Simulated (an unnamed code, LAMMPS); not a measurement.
## Glassy 73GeO2-27Al2O3 (mol %) (117 atoms): a reference run and its variants

Density of this cell: 3.49 g/cm³. The cell holds 117 atoms: 24 Ge, 18 Al and 75 O. Cell: a = 11.776 Å, b = 11.776 Å, c = 11.776 Å, α = 90.0°, β = 90.0°, γ = 90.0°. 117 atoms (24 Ge, 18 Al, 75 O) placed at random at 3.46 g/cm³, melted at 4000 K for 10 ps at fixed volume with the Morse and Coulomb pair potential with partial charges (Pedone, Malavasi, Menziani, Cormack and Segre, J. Phys. Chem. B 110, 11780 (2006)). Quenched from 4000 K to 300 K at 10 K/ps and fixed volume, held 10 ps at zero pressure.

Geometry: as in the input.

Reference run: Kohn-Sham DFT, PBE, PAW (set soft_2), plane waves (unnamed code), cutoff 420 eV, Γ point, gaussian smearing of 0.05 eV.

```
r.m.s. force component                           : 1.15 eV/Å
pressure                                         : 8.563 GPa
gap (highest filled to lowest empty level) : 1.997 eV
SCF cycles                                       : 9
time                                             : 26 s on 8 threads of AMD EPYC 9R14 (Zen 4), shared host
```

Q: Estimate how much each variant changes the results, and its time and memory.
- functional BLYP
- dispersion D3(BJ)+ATM
- cutoff 500 eV
- own harder PAW set (930 eV)
- support functions medium
- k-mesh 2×2×2
- cutoff 350 eV
- functional RPBE
- basis.precision = "f64", hamiltonian.dispersion = "d4" and scf.eigensolver.kind = "davidson"

Each row is set against the plane-wave reference (Kohn-Sham DFT, PBE, PAW (set soft_2), plane waves; r.m.s. force component 1.15 eV/Å). Energies are set beside the reference only for runs with its functional, potentials and electron count. The program adds a Pulay correction for the finite basis to its stress, so pressure follows the cutoff otherwise than in a code without one. Times are for 8 threads of AMD EPYC 9R14 (Zen 4), shared host. The reference's time includes grids, which some other runs skip.

| run | Δ force, r.m.s. (meV/Å) | share of r.m.s. force (%) | Δ energy (meV/atom) | Δ pressure (GPa) | Δ gap (eV) | cycles | time | host memory (GiB) |
| --- | --- | --- | --- | --- | --- | --- | --- | --- |
| reference | - | - | - | - | - | 9 | 26 s | 2.6 |
| functional BLYP | 62.9 | 5.47 | - | 2.29 | 0.0072 | 10 | 13 s | 2.6 |
| dispersion D3(BJ)+ATM | 8.93 | 0.777 | - | -1.56 | 0 | 9 | 15 s | 2.6 |
| cutoff 500 eV | 1.32 | 0.115 | -3.91 | -0.0044 | 0.0015 | 9 | 19 s | 3.2 |
| own harder PAW set (930 eV) | 15.3 | 1.33 | - | -0.174 | 0.0114 | 13 | 70 s | 8.2 |
| support functions medium | 4.99 | 0.434 | -6.89 | -0.0646 | 7.0e-4 | 15 | 100 s | 4.7 |
| k-mesh 2×2×2 | 3.54 | 0.308 | -0.933 | 0.0183 | 0.0061 | 9 | 3 min | 11 |
| cutoff 350 eV | 16.6 | 1.44 | 60.5 | 0.143 | -0.013 | 10 | 11 s | 2.1 |
| functional RPBE | 56.6 | 4.92 | - | 3.27 | 0.089 | 10 | 13 s | 2.6 |
| basis.precision = "f64", hamiltonian.dispersion = "d4" and scf.eigensolver.kind = "davidson" | 19.6 | 1.70 | - | -2.01 | 0 | 9 | 27 s | 2.9 |

Among the changes of functional, dispersion, potentials or spin set against this reference that can be judged, functional BLYP moves the forces most, by 63 meV/Å r.m.s. (5.5 %). Left aside here: basis.precision = "f64", hamiltonian.dispersion = "d4" and scf.eigensolver.kind = "davidson" (20 meV/Å). Among numerical settings the force difference runs from 1.3 meV/Å (cutoff 500 eV) to 17 meV/Å (cutoff 350 eV). At 117 atoms the run with support functions medium takes roughly 3.9 times the time of plane waves (whose run also made extra analyses, so the like-for-like ratio is larger), in 15 SCF cycles against 9. In energy the support functions at preset levels lie below plane waves at 420 eV. Their grid holds more waves than that cutoff, so part of the difference is likely the reference's own basis error. 

[Logs are printed without paths, hosts, clocks, repeated set-up lines and the standing remarks that a program may print on its own settings, such as how far it seeks lower states.]

[Hosts, paths, dates, database ids (printed as entryN), source tags and the programs' standing remarks are cut or masked in the printed files.]
